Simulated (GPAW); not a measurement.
Consider MgSe (F-43m).

```
Se Mg
1.0
     0.00000    2.96893    2.96893
     2.96893    0.00000    2.96893
     2.96893    2.96893    0.00000
Se Mg
1 1
Direct
  0.75000 0.75000 0.75000
  0.00000 0.00000 0.00000
```

Absorber: atom 2, with 4 Se at 2.57 Å (tetrahedral, site symmetry -43m). Method: GPAW, LDA, full core hole (charged cell), 12-atom cell with 7.3 Å between holes, 3×2×3 k points, dipole transitions, Gaussian full width 0.9 eV up to 4 eV, rising linearly to 3.5 eV at 25 eV.

Question: Predict the near-edge structure at the Mg K edge.

Main maxima up to 24 eV above the zero (height): 2.4 eV (2.28), 4.4 eV (2.67), 7.7 eV (1.03), 11.4 eV (1.08) and 17.0 eV (0.87). A K edge sees empty p states on the absorber. The total-energy difference plus the lowest empty eigenvalue puts the zero at 1308.50 eV. One term is added: -12.89 eV, since the hole is spin-paired here and a spin-polarised one costs that much less in the free atom (computed apart). The photon energy is then 1295.61 eV. The tabulated edge of the element is 1303 eV. The functional and the charged cell's background leave an error in such absolute values: in the free atom LDA prices this hole 6.5 eV below PBE (computed apart), and PBE is itself good to a few eV.

The Mg K spectrum (energy from the lowest empty level; intensity scaled to a mean of 1 over the first 20 eV):

| E (eV) | intensity |
| --- | --- |
| -2.0 | 0.00 |
| -1.5 | 0.00 |
| -1.0 | 0.00 |
| -0.5 | 0.00 |
| 0.0 | 0.00 |
| 0.5 | 0.04 |
| 1.0 | 0.27 |
| 1.5 | 0.84 |
| 2.0 | 1.82 |
| 2.5 | 2.26 |
| 3.0 | 1.69 |
| 3.5 | 1.47 |
| 4.0 | 2.28 |
| 4.5 | 2.63 |
| 5.0 | 1.78 |
| 5.5 | 1.01 |
| 6.0 | 0.81 |
| 6.5 | 0.84 |
| 7.0 | 0.95 |
| 7.5 | 1.03 |
| 8.0 | 1.00 |
| 8.5 | 0.85 |
| 9.0 | 0.73 |
| 9.5 | 0.76 |
| 10.0 | 0.88 |
| 10.5 | 0.98 |
| 11.0 | 1.06 |
| 11.5 | 1.08 |
| 12.0 | 1.03 |
| 12.5 | 0.92 |
| 13.0 | 0.78 |
| 13.5 | 0.68 |
| 14.0 | 0.63 |
| 14.5 | 0.63 |
| 15.0 | 0.67 |
| 15.5 | 0.73 |
| 16.0 | 0.80 |
| 16.5 | 0.85 |
| 17.0 | 0.87 |
| 17.5 | 0.85 |
| 18.0 | 0.82 |
| 18.5 | 0.78 |
| 19.0 | 0.74 |
| 19.5 | 0.70 |
| 20.0 | 0.66 |
| 20.5 | 0.63 |
| 21.0 | 0.61 |
| 21.5 | 0.61 |
| 22.0 | 0.62 |
| 22.5 | 0.62 |
| 23.0 | 0.62 |
| 23.5 | 0.61 |
| 24.0 | 0.60 |
| 24.5 | 0.58 |
| 25.0 | 0.56 |
| 25.5 | 0.55 |
| 26.0 | 0.55 |
| 26.5 | 0.56 |
| 27.0 | 0.57 |
| 27.5 | 0.60 |
| 28.0 | 0.62 |
| 28.5 | 0.64 |
| 29.0 | 0.66 |
| 29.5 | 0.67 |
| 30.0 | 0.68 |
| 30.5 | 0.68 |
| 31.0 | 0.67 |
| 31.5 | 0.65 |
| 32.0 | 0.62 |

The mesh is coarse (0.46 Å⁻¹ between points), so small maxima may be mesh ripples. The structure is a computed Materials Project entry and may be a hypothetical form.

Wall times of the underlying runs (GPAW, LDA, MgSe, cutoff 430 eV), all on 4 MPI ranks of Arm Neoverse V2, shared host:

| run | atoms | k-mesh | spectrum's k-mesh | empty bands | core hole | wall time |
| --- | --- | --- | --- | --- | --- | --- |
| SCF | 2 | 7×7×7 | – | – | – | 3.5 s |
| core-level spectrum | 12 | 2×2×2 | 3×2×3 | 189 | FCH | 2.6 min |

[Banner, clock and machine lines of the logs are left out without a mark of their own.]

[Logs are printed without paths, hosts, clocks, repeated set-up lines and the standing remarks that a program may print on its own settings, such as how far it seeks lower states.]

[Hosts, paths, dates, database ids (printed as entryN), source tags and the programs' standing remarks are cut or masked in the printed files.]

[Lists of maxima count a maximum above −3 eV only where it reaches 4 % of the highest in the window and stands out from its surroundings by 2 % of it (1.5 % where it reaches 55 %); shoulders and weaker maxima are passed over, and of the rest the first, up to two pre-edge ones and the few strongest are named.]
